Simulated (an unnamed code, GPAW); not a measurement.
# HfS2 (model structure): what the settings do to the optical spectrum, part 2 of 2

Aim: to see which settings the spectrum of HfS2 (model structure) depends on. The structure is a model built here, which may or may not match a known phase. The cell is first relaxed with the unnamed code.

GPAW 26.7.0; DFT, RPBE, plane-wave PAW (GPAW data sets), scalar-relativistic, RPA, optical limit.

So far. Step 3 (Ground state): There is a gap, 1.49 eV on this mesh (points off the mesh can give less), so no carriers' term is needed. Step 6 (Scissors of 0.5 eV): The static polarisability goes from 3.36 to 3.01 Å and the strongest peak goes from 6.15 to 6.65 eV.

**7. Fewer bands**

Transitions reach only as high as the empty bands summed, and the bands left out also lower the static response.

df.py reads:

```python
from gpaw.response.df import DielectricFunction

df = DielectricFunction('full.gpw', frequencies={'type': 'nonlinear', 'domega0': 0.03, 'omega2': 8},
                        ecut=30,
                        eta=0.2,
                        nbands=24,
                        truncation='2D',
                        txt='df.txt')
for direction in ['x']:
    df.get_polarizability(xc='RPA', direction=direction, filename=f'df_{direction}.csv')
```

The run is started by

```sh
> OMP_NUM_THREADS=1 python df.py
```

Numbers of over 12 decimals in the logs are rounded to 6 here.

The log of the run:

```text
Using integrator: PointIntegrator
NonLinearFrequencyDescriptor(from 0.000 to 72.933 eV, 510 points)
Nonperiodic BCs:  [False False  True]
Using integrator: PointIntegrator
NonLinearFrequencyDescriptor(from 0.000 to 72.933 eV, 510 points)
Nonperiodic BCs:  [False False  True]

Calculating chi0 body with:
    Ground state adapter containing:
    Number of spins: 1
    Number of kpoints: 324
    Number of irreducible kpoints: 37
    Number of completely occupied states: 12
    Number of partially occupied states: 12

    Linear response parametrization:
    q_c: [0.0, 0.0, 0.0]
[...]
Calculating chi0 optical extensions with:
    Ground state adapter containing:
    Number of spins: 1
    Number of kpoints: 324
    Number of irreducible kpoints: 37
    Number of completely occupied states: 12
    Number of partially occupied states: 12

    Linear response parametrization:
    Number of frequency points: 510
    Planewave cutoff: 30.0
    Number of bands: 24
    Number of planewaves: 83
    Broadening (eta): 0.2
Integrating chi0 head and wings.

Symmetries of q_c:
    Direct symmetries (Uq -> q): 6
    Indirect symmetries (TUq -> q): 6
In total 12 allowed symmetries.

37 groups of equivalent kpoints. 88.580247% reduction.

Integral kind: spectral function wings
```

This step gave:

```
static polarisability along x : 3.301 Å
```

The runs together. The absorbance of the free sheet by photon energy; read off at these points:

```
photon energy (eV)  base run (%)  fewer bands (%)
              0.00             0                0
              0.50        0.0175           0.0174
              1.00        0.0856           0.0850
              1.50         0.294            0.291
              2.00          1.33             1.30
              2.50          7.08             6.94
              2.82          9.78             9.80
              3.00          7.83             7.99
              3.50          4.84             4.99
              4.00          3.48             3.55
              4.50          4.70             4.75
              5.00          6.74             6.72
              5.50          10.6             10.6
              6.00          12.3                -
              6.12          12.9                -
              6.50          12.0                -
              7.00          12.0                -
              7.50          9.24                -
              8.00          8.95                -
              8.50          8.42                -
              9.00          8.73                -
              9.50          8.36                -
             10.00          7.55                -
             10.50          5.88                -
             11.00          4.84                -
             11.50          4.00                -
             12.00          4.40                -
             12.50          4.94                -
             13.00          5.07                -
             13.34          5.72                -
             13.50          5.62                -
             14.00          5.67                -
             14.50          5.27                -
             15.00          5.35                -
             15.50          5.21                -
             16.00          4.80                -
             16.50          3.94                -
             17.00          3.56                -
```

The static polarisability goes from 3.36 to 3.30 Å.

**8. Broadening, 0.5 eV**

The broadening is typed; it stands in for lifetimes and for the finite mesh, and it sets peak heights.

Edit df.py of step 7 so:

```diff
@@ -4,4 +4,4 @@
                         ecut=30,
-                        eta=0.2,
-                        nbands=24,
+                        eta=0.5,
+                        nbands=49,
                         truncation='2D',
```

The run is started by

```sh
> OMP_NUM_THREADS=1 python df.py
```

The log of the run:

```text
Using integrator: PointIntegrator
NonLinearFrequencyDescriptor(from 0.000 to 83.625 eV, 524 points)
Nonperiodic BCs:  [False False  True]
Using integrator: PointIntegrator
NonLinearFrequencyDescriptor(from 0.000 to 83.625 eV, 524 points)
Nonperiodic BCs:  [False False  True]

Calculating chi0 body with:
    Ground state adapter containing:
    Number of spins: 1
    Number of kpoints: 324
    Number of irreducible kpoints: 37
    Number of completely occupied states: 12
    Number of partially occupied states: 12

    Linear response parametrization:
    q_c: [0.0, 0.0, 0.0]
[...]
Calculating chi0 optical extensions with:
    Ground state adapter containing:
    Number of spins: 1
    Number of kpoints: 324
    Number of irreducible kpoints: 37
    Number of completely occupied states: 12
    Number of partially occupied states: 12

    Linear response parametrization:
    Number of frequency points: 524
    Planewave cutoff: 30.0
    Number of bands: 49
    Number of planewaves: 83
    Broadening (eta): 0.5
Integrating chi0 head and wings.

Symmetries of q_c:
    Direct symmetries (Uq -> q): 6
    Indirect symmetries (TUq -> q): 6
In total 12 allowed symmetries.

37 groups of equivalent kpoints. 88.580247% reduction.

Integral kind: spectral function wings
```

Numbers from this step:

```
static polarisability along x : 3.308 Å
strongest absorbance peak     : 6.392 eV
peak absorbance               : 11.06 %
```

The runs together. Absorbance of the free sheet against photon energy; read off at these points:

```
photon energy (eV)  base run (%)  broadening, 0.5 eV (%)
              0.00             0                       0
              0.50        0.0175                  0.0412
              1.00        0.0856                   0.197
              1.50         0.294                   0.625
              2.00          1.33                    1.93
              2.50          7.08                    4.94
              2.82          9.78                    6.22
              3.00          7.83                    6.08
              3.50          4.84                    4.85
              4.00          3.48                    4.34
              4.50          4.70                    5.08
              5.00          6.74                    6.91
              5.50          10.6                    9.25
              6.00          12.3                    10.7
              6.12          12.9                    10.9
              6.39          12.2                    11.1
              6.50          12.0                    11.0
              7.00          12.0                    10.7
              7.50          9.24                    9.56
              8.00          8.95                    8.89
              8.50          8.42                    8.53
              9.00          8.73                    8.37
              9.50          8.36                    8.03
             10.00          7.55                    7.37
             10.50          5.88                    6.25
             11.00          4.84                    5.31
             11.50          4.00                    4.77
             12.00          4.40                    4.81
             12.50          4.94                    5.02
             13.00          5.07                    5.24
             13.34          5.72                    5.46
             13.50          5.62                    5.50
             14.00          5.67                    5.50
             14.50          5.27                    5.32
             15.00          5.35                    5.25
             15.50          5.21                    5.10
             16.00          4.80                    4.70
             16.50          3.94                    4.20
             17.00          3.56                    3.94
```

The static polarisability goes from 3.36 to 3.31 Å and the strongest peak goes from 6.15 to 6.39 eV.

**9. Runs side by side**

Results by setting:

```
no.                       run  static polarisability along x (Å)
  1  dielectric function, RPA                              3.361
  2        scissors of 0.5 eV                              3.007
  3               fewer bands                              3.301
  4        broadening, 0.5 eV                              3.308
```

**10. What came out**

* static polarisability along x: 3.36 Å
* strongest absorbance peak: 6.15 eV
* peak absorbance: 12.9 %

The static polarisability moves most in “scissors of 0.5 eV” (-11 %), “fewer bands” (-2 %) and “broadening, 0.5 eV” (-2 %). In the base run the highest peak of the absorbance is 12.9 % of normally incident light, at 6.15 eV (E ∥ x, up to 17 eV). Across the runs of step 9 the static polarisability along x runs from 3.01 Å (scissors of 0.5 eV) to 3.36 Å (dielectric function, RPA). Excitons and phonon-assisted transitions are missing; RPBE gaps are as a rule too small, which pulls the onset down and the polarisability up. Spin-orbit coupling is left out although heavy atoms are present. The sum runs over mesh points, so small or evenly spaced maxima can still be ripples of the mesh. The curves end at 17 eV, about where the summed bands run out. GPAW gives the polarisability directly, with the Coulomb interaction cut off across the sheet. In this version of GPAW the matrix elements of the optical limit are incomplete, which can lower ε − 1 by up to a tenth where first-row anions or d states rule, and shift it by more in d metals. Besides steps told in other documents, this task had 1 run with a known fault of program or setting; those not told in a step above aren't shown.

[Machine, clock and banner lines and Python warnings are left out of the logs.]

[Logs are printed without paths, hosts, clocks, repeated set-up lines and the standing remarks that a program may print on its own settings, such as how far it seeks lower states.]

[Hosts, paths, dates, database ids (printed as entryN), source tags and the programs' standing remarks are cut or masked in the printed files.]
